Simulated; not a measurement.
# Calculated records

**CaS (Fm-3m): relaxation for a chemical potential**

The structure is cubic, space group Fm-3m (No. 225). The conventional cell has a = 5.633 Å, b = 5.633 Å, c = 5.633 Å, α = 90.00°, β = 90.00°, γ = 90.00°. Ca has 6 S at 2.82 Å nearest. S has 6 Ca at 2.82 Å nearest. Farther neighbours and most contacts between anions are not listed.

```
Ca S
1.0
     0.00000    2.81633    2.81633
     2.81633    0.00000    2.81633
     2.81633    2.81633    0.00000
Ca S
1 1
Direct
  0.00000 0.00000 0.00000
  0.50000 0.50000 0.50000
```

| Quantity | Value |
| --- | --- |
| method | plane-wave PAW DFT, PBEsol; relaxation of a reference phase for chemical potentials; PAW set soft_1 |
| program | unnamed code |
| settings | cutoff 420 eV, 8×8×8 k-mesh, smearing width 0.01 eV, PAW set soft 1 |
| cost | 1 run, 3 s in all on 4 threads of Arm Neoverse N1, shared host (the runs of this entry) |
| formation energy from Ca (fcc) and S (Pnnm) | -2.222 eV/atom |
| volume per atom, start and end | 23.21 and 22.34 Å³ |
| cell vectors at the end, lengths | 3.983, 3.983, 3.983 Å |

The cell shrank by 3.7 % in volume. The energy per atom is on the program's own zero and has a meaning only in differences between runs alike.

[Logs are printed without paths, hosts, clocks, repeated set-up lines and the standing remarks that a program may print on its own settings, such as how far it seeks lower states.]

[Hosts, paths, dates, database ids (printed as entryN), source tags and the programs' standing remarks are cut or masked in the printed files.]
